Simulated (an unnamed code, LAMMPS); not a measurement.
**Liquid acetonitrile at 298 K (114 atoms) in motion**

How do the atoms of liquid acetonitrile at 298 K (114 atoms) move, and what local order do they keep?

Main program and level: unnamed code; Kohn-Sham DFT, PBE+D4, PAW (set soft_2), plane waves.

## Step 1: The starting structure

The cell holds 114 atoms: 38 C, 19 N and 57 H. Its edges and angles: a = 11.832 Å, b = 11.832 Å, c = 11.832 Å, α = 90.0°, β = 90.0°, γ = 90.0°. 19 acetonitrile placed at random, at 0.782 g/cm³; overlaps pushed apart, then 10 ps at 398 K with MMFF94 bonds, angles, torsions, charges and radii (Halgren, J. Comput. Chem. 17, 490 (1996)) in harmonic and 12-6 forms. Snapshot after 20 ps at 298 K and fixed volume.

What the set-up can't give: The network of contacts between molecules at the start is that of the classical potential that made the cell. The density was typed from a rule of thumb and may lie off the real one at this temperature. The Brillouin zone is sampled at Γ only, in a cell whose shortest periodic width is 12 Å.

## Step 2: Making the structure

A classical potential makes the cell.

This step: classical MD, MMFF94 bonds, angles, torsions, charges and radii (Halgren, J. Comput. Chem. 17, 490 (1996)) in harmonic and 12-6 forms (LAMMPS 22 Jul 2025 - Update 4).

Input file in.lmp:

```
# liquid acetonitrile
units real
atom_style full
boundary p p p
bond_style harmonic
angle_style harmonic
dihedral_style opls
improper_style harmonic
special_bonds lj 0 0 0.5 coul 0 0 0.75
read_data data.lmp
neigh_modify delay 0 every 1 check yes one 4000
comm_modify cutoff 12.0
timestep 0.5
thermo_style custom step time temp pe press density
thermo_modify norm yes
# push overlapping molecules apart
pair_style soft 2.6
pair_coeff * * 0.0
variable a equal ramp(1,60)
fix ad all adapt 1 pair soft a * * v_a
velocity all create 398 704968 mom yes dist gaussian
fix lim all nve/limit 0.03
fix lan all langevin 398 398 50 704969 zero yes
thermo 1000
run 3000 post no
unfix ad
pair_style lj/cut/coul/long 9.0
pair_modify mix arithmetic tail yes
pair_coeff 1 1 0.0678 3.3680   # C
pair_coeff 2 2 0.0678 3.5530   # C
pair_coeff 3 3 0.0721 3.3270   # N
pair_coeff 4 4 0.0216 2.5400   # H
kspace_style pppm 1.0e-4
thermo 100
# [... 16 lines left out ...]
compute msd all msd com yes
thermo 5000
fix md all nvt temp 298 298 100
run 20000 post no
print "== T298: mean square displacement over the hold $(c_msd[4]:%.2f) A^2"
unfix md
uncompute msd
write_dump all custom T298.dump id type xs ys zs modify sort id
```

Launch:

```console
> lmp -in in.lmp -log none -nocite
```

Numbers of over 12 decimals in the logs are rounded to 6 here.

Output:

```text
LAMMPS (22 Jul 2025 - Update 4)
Reading data file ...
  orthogonal box = (0 0 0) to (11.83169 11.83169 11.83169)
  114 atoms
  orthogonal box = (0 0 0) to (11.83169 11.83169 11.83169)
  95 bonds
  133 angles
   Step          Time           Temp          PotEng         Press         Density
         0   0              398            0.10460528     3296.2642      0.78200083
      1000   500            349.7723       0.88694535     8093.7641      0.78200083
      2000   1000           451.39594      0.91292235     5713.3919      0.78200083
      3000   1500           373.67906      0.78362379     4838.8809      0.78200083
PPPM initialization ...
  G vector (1/distance) = 0.28114086
  grid = 6 6 6
  estimated relative force accuracy = 3.2659558e-05
   Step          Time           Temp          PotEng         Press         Density
      3000   1500           373.67906      0.9007452      15233.435      0.78200083
      3100   1550           373.67906     -1.2901599      2784.3087      0.78200083
      3200   1600           373.67906     -1.4183689      2138.052       0.78200083
      3300   1650           373.67906     -1.4610825      908.724        0.78200083
Minimization stats:
  Stopping criterion = max iterations
  Energy initial, next-to-last, final =
     0.900745201738768  -1.46090078746117  -1.46108246414928
  Force two-norm initial, final = 425.76449 6.8358967
  Iterations, force evaluations = 300 599
   Step          Time           Temp          PotEng         Press         Density
         0   0              398           -1.4610825      1134.8162      0.78200083
      1000   500            412.94586     -0.41232351     1967.9362      0.78200083
      2000   1000           372.12669     -0.53843862     3841.1626      0.78200083
   Step          Time           Temp          PotEng         Press         Density
      2000   1000           372.12669     -0.53843862     3841.1626      0.78200083
[... 5 lines left out ...]
   Step          Time           Temp          PotEng         Press         Density
[... 4 lines left out ...]
   Step          Time           Temp          PotEng         Press         Density
[... 2 lines left out ...]
     25000   24000          284.70604     -0.56723538     1333.5115      0.78200083
     30000   29000          312.36454     -0.66380182    -2544.4655      0.78200083
     35000   34000          278.38974     -0.58855583    -780.93454      0.78200083
     37000   36000          250.6139      -0.70928479     3091.4814      0.78200083
== T298: mean square displacement over the hold 25.73 A^2
```

The input also reads data.lmp (atoms, bonds and types; not printed here).

## Step 3: Single point at the start

A single point comes first, to see the forces before anything moves.

Input file input.yaml:

```yaml
crystal:
  lattice:
    - [11.83169, 0.0, 0.0]
    - [0.0, 11.83169, 0.0]
    - [0.0, 0.0, 11.83169]
  atoms:
    - { symbol: C, position: [0.60322, 0.45921, 0.44623] }
    - { symbol: C, position: [0.66418, 0.35169, 0.46722] }
    - { symbol: "N", position: [0.72451, 0.27862, 0.48626] }
    - { symbol: H, position: [0.64698, 0.53446, 0.47905] }
    - { symbol: H, position: [0.52643, 0.45634, 0.496] }
    - { symbol: H, position: [0.58305, 0.46442, 0.35817] }
    - { symbol: C, position: [0.49348, 0.59746, 0.94773] }
    - { symbol: C, position: [0.51343, 0.54854, 0.83613] }
    - { symbol: "N", position: [0.53376, 0.5176, 0.74386] }
    - { symbol: H, position: [0.57535, 0.59642, 0.99135] }
    - { symbol: H, position: [0.42613, 0.55852, 0.9902] }
    - { symbol: H, position: [0.47476, 0.6873, 0.94263] }
    - { symbol: C, position: [0.58341, 0.2178, 0.08421] }
    - { symbol: C, position: [0.46496, 0.20764, 0.06548] }
    - { symbol: "N", position: [0.36711, 0.2079, 0.05949] }
    - { symbol: H, position: [0.59684, 0.26583, 0.15697] }
    - { symbol: H, position: [0.6346, 0.25517, 0.01818] }
    - { symbol: H, position: [0.62034, 0.13251, 0.10124] }
    - { symbol: C, position: [0.73679, 0.99239, 0.37538] }
    - { symbol: C, position: [0.61994, 0.01211, 0.33848] }
    - { symbol: "N", position: [0.52606, 0.03636, 0.31665] }
    - { symbol: H, position: [0.72837, 0.94069, 0.45363] }
    - { symbol: H, position: [0.7788, 0.07427, 0.38787] }
    - { symbol: H, position: [0.79022, 0.94985, 0.31104] }
    - { symbol: C, position: [0.99467, 0.46398, 0.47923] }
    - { symbol: C, position: [0.91227, 0.55055, 0.45638] }
    - { symbol: "N", position: [0.84493, 0.61965, 0.44655] }
    - { symbol: H, position: [0.95431, 0.38307, 0.48382] }
    - { symbol: H, position: [0.03335, 0.47993, 0.56064] }
    - { symbol: H, position: [0.05749, 0.46308, 0.40997] }
    - { symbol: C, position: [0.80683, 0.60969, 0.14854] }
    - { symbol: C, position: [0.89143, 0.51674, 0.16848] }
    - { symbol: "N", position: [0.95499, 0.44568, 0.19459] }
    - { symbol: H, position: [0.73549, 0.60049, 0.20607] }
    - { symbol: H, position: [0.7863, 0.60732, 0.06131] }
    - { symbol: H, position: [0.83329, 0.69425, 0.16248] }
    - { symbol: C, position: [0.19571, 0.5815, 0.16946] }
    - { symbol: C, position: [0.29856, 0.54346, 0.2275] }
    - { symbol: "N", position: [0.37689, 0.50285, 0.2717] }
    - { symbol: H, position: [0.13446, 0.61773, 0.22724] }
    - { symbol: H, position: [0.16298, 0.5024, 0.12867] }
    - { symbol: H, position: [0.21746, 0.64397, 0.10463] }
    - { symbol: C, position: [0.30621, 0.28612, 0.80176] }
    - { symbol: C, position: [0.25538, 0.38044, 0.85616] }
    - { symbol: "N", position: [0.23374, 0.45275, 0.92235] }
    - { symbol: H, position: [0.35042, 0.2435, 0.85542] }
    - { symbol: H, position: [0.37803, 0.31117, 0.74785] }
    - { symbol: H, position: [0.23972, 0.24, 0.75343] }
    - { symbol: C, position: [0.09257, 0.24655, 0.07896] }
    - { symbol: C, position: [0.02995, 0.17725, 0.16119] }
    - { symbol: "N", position: [0.99595, 0.11673, 0.23278] }
    - { symbol: H, position: [0.15641, 0.18959, 0.03481] }
    - { symbol: H, position: [0.13798, 0.31075, 0.11697] }
    - { symbol: H, position: [0.04054, 0.28393, 0.01256] }
    - { symbol: C, position: [0.42964, 0.72863, 0.51662] }
    - { symbol: C, position: [0.31874, 0.6844, 0.5017] }
    - { symbol: "N", position: [0.22131, 0.66227, 0.48773] }
    - { symbol: H, position: [0.48315, 0.7006, 0.44698] }
    - { symbol: H, position: [0.4696, 0.72036, 0.59899] }
    - { symbol: H, position: [0.43268, 0.81936, 0.50727] }
    - { symbol: C, position: [0.01834, 0.83464, 0.33037] }
    - { symbol: C, position: [0.00297, 0.83545, 0.45142] }
    - { symbol: "N", position: [0.00194, 0.82674, 0.55088] }
    - { symbol: H, position: [0.10607, 0.85935, 0.31013] }
    - { symbol: H, position: [0.96591, 0.89403, 0.29179] }
    - { symbol: H, position: [0.9947, 0.74942, 0.296] }
    - { symbol: C, position: [0.12213, 0.68127, 0.82197] }
    - { symbol: C, position: [0.21013, 0.76794, 0.82239] }
    - { symbol: "N", position: [0.28769, 0.82401, 0.83719] }
    - { symbol: H, position: [0.07916, 0.66887, 0.90138] }
    - { symbol: H, position: [0.15171, 0.60371, 0.78775] }
    - { symbol: H, position: [0.05308, 0.712, 0.76756] }
    - { symbol: C, position: [0.9106, 0.97653, 0.94813] }
    - { symbol: C, position: [0.95888, 0.88107, 0.00795] }
    - { symbol: "N", position: [0.99594, 0.80225, 0.05246] }
    - { symbol: H, position: [0.8275, 0.00217, 0.98192] }
    - { symbol: H, position: [0.89036, 0.95376, 0.86465] }
    - { symbol: H, position: [0.96798, 0.04763, 0.95313] }
    [... 30 atom lines left out ...]
    - { symbol: C, position: [0.43866, 0.91946, 0.06018] }
    - { symbol: C, position: [0.54257, 0.86328, 0.09775] }
    - { symbol: "N", position: [0.61887, 0.80714, 0.10811] }
    - { symbol: H, position: [0.37231, 0.86188, 0.03168] }
    - { symbol: H, position: [0.45888, 0.97349, 0.98824] }
    - { symbol: H, position: [0.40359, 0.96488, 0.125] }
kpoints:
  mp_grid: { grid: [1, 1, 1] }
hamiltonian:
  xc: pbe
  dispersion: d4
scf:
  occupations: { method: fixed }
output:
  forces: true
```

Launch:

```console
> dft run input.yaml --threads 4 --pin off --max-ram 8192MiB --backend cpu --events-out ev --progress --plain --runs-dir out
```

Output:

```text
Engine: dft, x86_64-unknown-linux-gnu
Pseudopotentials: kind: paw
Pseudopotential: C, paw, valence charge 4, recommended cutoff 420 eV (normal), C.paw
Pseudopotential: N, paw, valence charge 5, recommended cutoff 420 eV (normal), N.paw
Pseudopotential: H, paw, valence charge 1, recommended cutoff 420 eV (normal), H.paw
Functional definition: PBE
  parameter kappa = 0.804
  parameter beta = 0.066725
  exchange = pbe_x(kappa = kappa, mu = beta*pi^2/3)
  correlation = pbe_c(beta = beta)
Crystal: 114 atoms, lattice volume = 1656.305 Å³
Basis set: ecut = 420 eV, 32423 PW (Γ), exchange–correlation on 160×160×160 points (8 copies of the dense FFT grid, shifted against one another)
Bands: 266, of which v1, the nominal top of the filled ones, is band 152 counted from 1 (151 counted from 0)
Symmetry: 1 space group operations
Space group: P1 (ITA 1), of the structure as read, at distance tolerance 1.2e-4 Å
k-points: 1
Non-local potential: C, projectors of the file, l = 0: 2, l = 1: 2, l = 2: 1
Non-local potential: N, projectors of the file, l = 0: 2, l = 1: 2, l = 2: 1
Non-local potential: H, projectors of the file, l = 0: 2, l = 1: 1
PAW form: soft (Blöchl's): semilocal exchange-correlation on the pseudo side does not see the compensation charge
PAW one-centre angular grid: C, 110 points (default); XC on 64 Gauss nodes
PAW one-centre angular grid: N, 110 points (default); XC on 64 Gauss nodes
PAW one-centre angular grid: H, 110 points (default); XC on 64 Gauss nodes
Initial density: superposition of atomic densities (neutral atoms: chi_scale 0, normalization atom), corrected by the library's trained network
Initial wavefunctions: pseudopotential atomic-orbital guess
Functional: x = pbe(κ = 0.804, μ = 0.219515), c = pbe(β = 0.066725)
SCF iter   1: F=—  HF=-17736.631607 eV  |F-HF|=—  |Δ(HF+E_count)|=         —  Δρ=3.39e-3  dr2=2.64e-1  ethr=1.77e-3  ⟨swp⟩=5.0  Hψ=819  notcnv=0  defer=109
preconditioner: auto → Resta (q_TF=auto, 2.057 Å⁻¹)  ε∞=2.2  [insulator: Δε(μ)=6.068 eV  Ē_g=14.321 eV  n_scr=250 (ndim 8)  ℏωp=15.9 eV  f_vac=0.280  ε∞_Penn≈2.2]
SCF iter   2: F=—  HF=-17736.682181 eV  |F-HF|=—  |Δ(HF+E_count)|=   5.06e-2  Δρ=2.31e-3  dr2=9.98e-2  ethr=8.67e-5  ⟨swp⟩=3.0  Hψ=429  notcnv=0  defer=111
SCF iter   3: F=—  HF=-17736.683138 eV  |F-HF|=—  |Δ(HF+E_count)|=   9.57e-4  Δρ=9.72e-4  dr2=2.58e-2  ethr=3.28e-5  ⟨swp⟩=3.0  Hψ=312  notcnv=0  defer=41
automatic band count: iteration 3 solves 195 bands in place of 266: the levels show a gap, and the empty bands left out lie too high to hold charge; the band table lists the bands solved (type scf.n_extra_bands for more)
SCF iter   4: F=—  HF=-17736.688780 eV  |F-HF|=—  |Δ(HF+E_count)|=   5.64e-3  Δρ=4.60e-4  dr2=6.23e-3  ethr=8.49e-6  ⟨swp⟩=4.0  Hψ=217  notcnv=0  defer=41
SCF iter   5: F=—  HF=-17736.689342 eV  |F-HF|=—  |Δ(HF+E_count)|=   5.61e-4  Δρ=2.33e-4  dr2=1.30e-3  ethr=2.05e-6  ⟨swp⟩=3.0  Hψ=315  notcnv=0  defer=41
SCF iter   6: F=—  HF=-17736.689080 eV  |F-HF|=—  |Δ(HF+E_count)|=   2.62e-4  Δρ=7.61e-5  dr2=1.14e-4  ethr=4.28e-7  ⟨swp⟩=2.0  Hψ=304  notcnv=0  defer=41
SCF iter   7: F=—  HF=-17736.689060 eV  |F-HF|=—  |Δ(HF+E_count)|=   1.97e-5  Δρ=2.67e-5  dr2=1.60e-5  ethr=3.75e-8  ⟨swp⟩=2.0  Hψ=309  notcnv=0  defer=41
SCF iter   8: F=—  HF=-17736.689100 eV  |F-HF|=—  |Δ(HF+E_count)|=   4.03e-5  Δρ=1.51e-5  dr2=4.67e-6  ethr=5.27e-9  ⟨swp⟩=2.0  Hψ=347  notcnv=0  defer=41
SCF iter   9: F=—  HF=-17736.689099 eV  |F-HF|=—  |Δ(HF+E_count)|=   7.84e-7  Δρ=7.10e-6  dr2=1.03e-6  ethr=1.54e-9  ⟨swp⟩=2.0  Hψ=311  notcnv=0  defer=41
SCF iter  10: F=—  HF=-17736.689099 eV  |F-HF|=—  |Δ(HF+E_count)|=   1.19e-7  Δρ=2.29e-6  dr2=1.16e-7  ethr=3.37e-10  ⟨swp⟩=2.0  Hψ=295  notcnv=0  defer=41
SCF iter  11: F=-17736.689099 eV  HF=-17736.689099 eV  |F-HF|=5.77e-8  |Δ(HF+E_count)|=   2.24e-9  Δρ=1.84e-6  dr2=7.08e-8  ethr=3.29e-11  ⟨swp⟩=4.0  Hψ=654  notcnv=0
SCF 1 converged in 11 iterations: F = -17736.689099 eV  dr2 = 7.08e-8
  greatest PAW one-centre occupation: 0.844 electrons in one spin orbital (limit 2), on the N atom at site 110 (counted from 0), in its partial waves of l = 0
SCF converged after 11 iterations
Free energy (F): -17736.689099 eV
Harris-Foulkes:  -17736.689099 eV  (|F-HF|=5.77e-8)
Internal energy: -17736.689099 eV  (E = F + TS)
E sigma→0 (E₀):  -17736.689099 eV
Fermi energy:    -3.643397 eV
--- Per-component energies (eV) ---
  E_band       = -2677.962166
  E_kinetic    = 6602.207259
  E_local      = -19769.723621  (includes V_loc(G=0)·N_el)
  E_nonlocal   = 2054.401655
  E_hartree    = 6693.730530
  E_xc         = -3420.816043
  E_vxc        = -4286.004543  (∫ρ·V_xc dr)
  E_paw        = -6228.780486  (= ΣΔE_a)
  E_vpaw       = -666.227962  (= ΣTr[D̂ρ^β])
  E_aug_tail   = -0.075277  (compensation charges beyond the density's cutoff)
  E_ewald      = -3663.166872
  E_disp       = -4.466244  (pairwise vdW)
  E_smearing   = -0.000000  (= −TS)
  E_closure    = -0.000000  (closes the sum)
  Σ components = -17736.689099   (vs F -17736.689099, Δ=0.00e0)
--- Forces (eV/Å), atoms counted from 1 ---
  atom   1  C      0.24094901    -1.04055011     1.07733546
  atom   2  C     -0.97044448     3.14578063    -0.38908829
  atom   3  N      1.16144426    -2.02740994     0.34411905
  atom   4  H      0.46575099    -0.34703196    -0.31361074
  atom   5  H     -0.65651015    -0.08624641     0.02543639
  atom   6  H     -0.27188222     0.30826369    -0.76438584
  atom   7  C      1.70168206     0.67001463    -1.13034396
  atom   8  C      0.05304463     0.11104429    -1.33695408
  atom   9  N     -0.38059811     0.31889178     1.39670688
  atom  10  H     -0.17818520    -0.44594015     0.39688378
  atom  11  H     -1.03629702    -1.00389723     0.95996138
  atom  12  H     -0.27131138     0.31651743    -0.46809371
  atom  13  C      0.94662356    -1.86637853    -0.56651553
  atom  14  C     -0.34915783     0.50971515    -0.16222914
[...]
atom 113  H     -0.01442544     0.23519619    -0.02584105
  atom 114  H     -0.96114029     1.79655796     2.04565226
  max |Σ_I F_I| component: 1.11e-4 eV/Å
```

It took 7.5 s on 4 threads of Intel Xeon 6975P-C (Granite Rapids), shared host; peak memory 1.5 GiB; 25 s of CPU time.

The run gave:

| Property | Result |
| --- | --- |
| free energy | -17736.6891 eV |
| free energy per atom | -155.5850 eV/atom |
| SCF cycles | 11 |
| r.m.s. force component | 1.086 eV/Å |
| longest force | 6.412 eV/Å |
| Fermi energy | -3.643 eV |

The r.m.s. force component of 1.1 eV/Å sets the starting point.

Neighbours are counted within 1.34 Å (H-C), 1.85 Å (C-C), 1.62 Å (C-N).

Length of the force by element and coordination:

```
element  coordination  atoms  mean length of the force (eV/Å)  spread  least  most
      C           all     38                             2.02    1.22  0.261  6.37
      C             2     19                             2.07    1.22  0.261  4.83
      C             4     19                             1.98    1.21  0.567  6.37
      H           all     57                             1.02   0.925  0.149  6.41
      N           all     19                             1.82    1.05  0.335  4.46
```

(Part 1 of 4 ends here.)

[Logs are printed without paths, hosts, clocks, repeated set-up lines and the standing remarks that a program may print on its own settings, such as how far it seeks lower states.]

[Hosts, paths, dates, database ids (printed as entryN), source tags and the programs' standing remarks are cut or masked in the printed files.]

[The MMFF94 radii named for the starting cell were scaled by 0.96; in molecules described by MMFF94, hydrogen bound to N, O or S took a small fixed 12-6 site in their place.]
